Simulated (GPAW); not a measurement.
# InP (F-43m): changed settings of a GW run in GPAW

Aim: change inputs of a GW run on InP (F-43m) and see what moves.

Calculated with GPAW 26.7.0; PBE and many-body steps on it, plane waves.

Report form: the programs' logs are mostly left out.

The database entry behind the starting cell differs from later determinations by our own check (0.1 to 0.3 % short, probably kX units), so it need not match the best structure at ambient conditions.

## Step 1: The starting structure

Symmetry: F-43m, No. 216, cubic system. The conventional cell has a = 5.861 Å, b = 5.861 Å, c = 5.861 Å, α = 90.00°, β = 90.00°, γ = 90.00°. Nearest to In lie 4 P at 2.54 Å. P has 4 In at 2.54 Å nearest. Farther neighbours are not listed.

As a file:

```cif
data_structure
_symmetry_space_group_name_H-M 'F-43m'
_symmetry_Int_Tables_number 216
_cell_length_a 5.8610
_cell_length_b 5.8610
_cell_length_c 5.8610
_cell_angle_alpha 90.000
_cell_angle_beta 90.000
_cell_angle_gamma 90.000
_cell_volume 201.33
loop_
_atom_site_label
_atom_site_type_symbol
_atom_site_symmetry_multiplicity
_atom_site_Wyckoff_symbol
_atom_site_fract_x
_atom_site_fract_y
_atom_site_fract_z
_atom_site_occupancy
In1 In 4 a 0.00000 0.00000 0.00000 1
P1 P 4 d 0.25000 0.25000 0.75000 1
```

The cell and positions come from the Crystallography Open Database and are kept as given unless a step says otherwise.

## Step 2: Base

This step: GPAW 26.7.0; G0W0 on PBE, plane waves, PAW.

Now the one-shot GW correction: screening in the RPA, then the self-energy of the levels asked for.

Input file run.py:

```python
import json
import numpy as np
from gpaw.mpi import world
from gpaw.response.g0w0 import G0W0

gw = G0W0('full.gpw',
    filename='gw',
    kpts=[0],
    bands=(7, 11),
    ecut=90,
    nbands=97,
    integrate_gamma='WS',
    ppa=True)
gw.calculate()
res = {mode: {k: v for k, v in r.items() if k != 'sigma_eskwn'}
       for mode, r in gw.all_results.items()}

if world.rank == 0:
    with open('result.json', 'w') as f:
        json.dump(res, f, default=lambda x: x.tolist())
```

On the command line:

```sh
$ mpirun -n 4 gpaw python run.py
```

It took 1.8 min on 4 MPI ranks of Intel Xeon Platinum 8259CL at 2.50GHz (Skylake/Cascade Lake), shared host; peak memory 1.6 GiB.

This step gave:

| Quantity | Value |
| --- | --- |
| G0W0 gap on the points computed | 1.358 eV |
| least direct G0W0 gap on the computed points | 1.358 eV |
| Z at the valence top | 0.7785 |
| Z at the conduction bottom | 0.7941 |
| starting gap on the mesh | 0.7081 eV |
| k of the valence top | 0, 0, 0 |
| k of the conduction bottom | 0, 0, 0 |

The gap on the mesh goes from 0.71 eV to 1.36 eV, a correction of +0.65 eV.

## Step 3: Treatment of q = 0

run.py: that of step 2 with these lines changed.

```diff
@@ -9,5 +9,5 @@
     bands=(7, 11),
-    ecut=90,
-    nbands=97,
-    integrate_gamma='WS',
+    ecut=120,
+    nbands=150,
+    integrate_gamma='sphere',
     ppa=True)
```

On the command line:

```sh
$ mpirun -n 4 gpaw python run.py
```

Run time: 4.9 min. Hardware: 4 MPI ranks; peak memory 1.6 GiB.

This step gave:

```
G0W0 gap on the points computed              : 1.430 eV
least direct G0W0 gap on the computed points : 1.430 eV
Z at the valence top                         : 0.7817
Z at the conduction bottom                   : 0.7969
starting gap on the mesh                     : 0.7081 eV
k of the valence top                         : 0, 0, 0
k of the conduction bottom                   : 0, 0, 0
```

Against G0W0 in GPAW (6×6×6 mesh, 97 bands, screening to 90 eV, Godby-Needs plasmon pole), the gap moves by +0.073 eV.

## Step 4: Point outside the list

run.py: that of step 3 with these lines changed.

```diff
@@ -7,3 +7,3 @@
     filename='gw',
-    kpts=[0],
+    kpts=[21],
     bands=(7, 11),
@@ -11,3 +11,3 @@
     nbands=150,
-    integrate_gamma='sphere',
+    integrate_gamma='WS',
     ppa=True)
```

On the command line:

```sh
$ mpirun -n 4 gpaw python run.py
```

The job ended after 15 s (4 MPI ranks; peak memory 0.59 GiB).

The run stopped with an error after 15 s.

The program's words: IndexError: index 21 is out of bounds for axis 0 with size 16

The fault put into this input: point outside the list.

## Step 5: Side by side

Times are wall times on 4 MPI ranks of Intel Xeon Platinum 8259CL at 2.50GHz (Skylake/Cascade Lake), shared host. The host was busy with other work, so they are no guide to cost.

```
               run   mesh  bands  screening cutoff (eV)  DFT gap (eV)  gap on the mesh (eV)  direct (eV)     time
              base  6×6×6     97                     90         0.708                 1.358        1.358  1.8 min
treatment of q = 0  6×6×6    150                    120         0.708                 1.430        1.430  4.9 min
```

## Step 6: Outcome

| Quantity | Value |
| --- | --- |
| base | 1.358 eV |
| treatment of q = 0 | 1.430 eV |
| known limits | not at the basis limit; no spin-orbit coupling |

In words: Treatment of q = 0: +0.073 eV against base (keys changed: ecut_chi, nbands and integrate_gamma; the shift is their joint effect). Bands and cutoff are finite, so the gap is not at the basis limit. The miss can reach some tenths of an eV and take either sign; the mesh is an error of its own. These stock PAW sets were not made for GW. In the G0W0 runs levels were corrected at 1 k point alone, so a gap called «on the mesh» is the least over those, and an edge elsewhere would be missed. The many-body steps are scalar-relativistic: spin-orbit coupling is not in them.

[Paths, hosts, dates, memory and timing lines, banners, echoed tables and standing remarks are left out of the program output.]

[Logs are printed without paths, hosts, clocks, repeated set-up lines and the standing remarks that a program may print on its own settings, such as how far it seeks lower states.]

[Runs of the session that timed out or met a known fault of the program may be left out.]

[Hosts, paths, dates, database ids (printed as entryN), source tags and the programs' standing remarks are cut or masked in the printed files.]
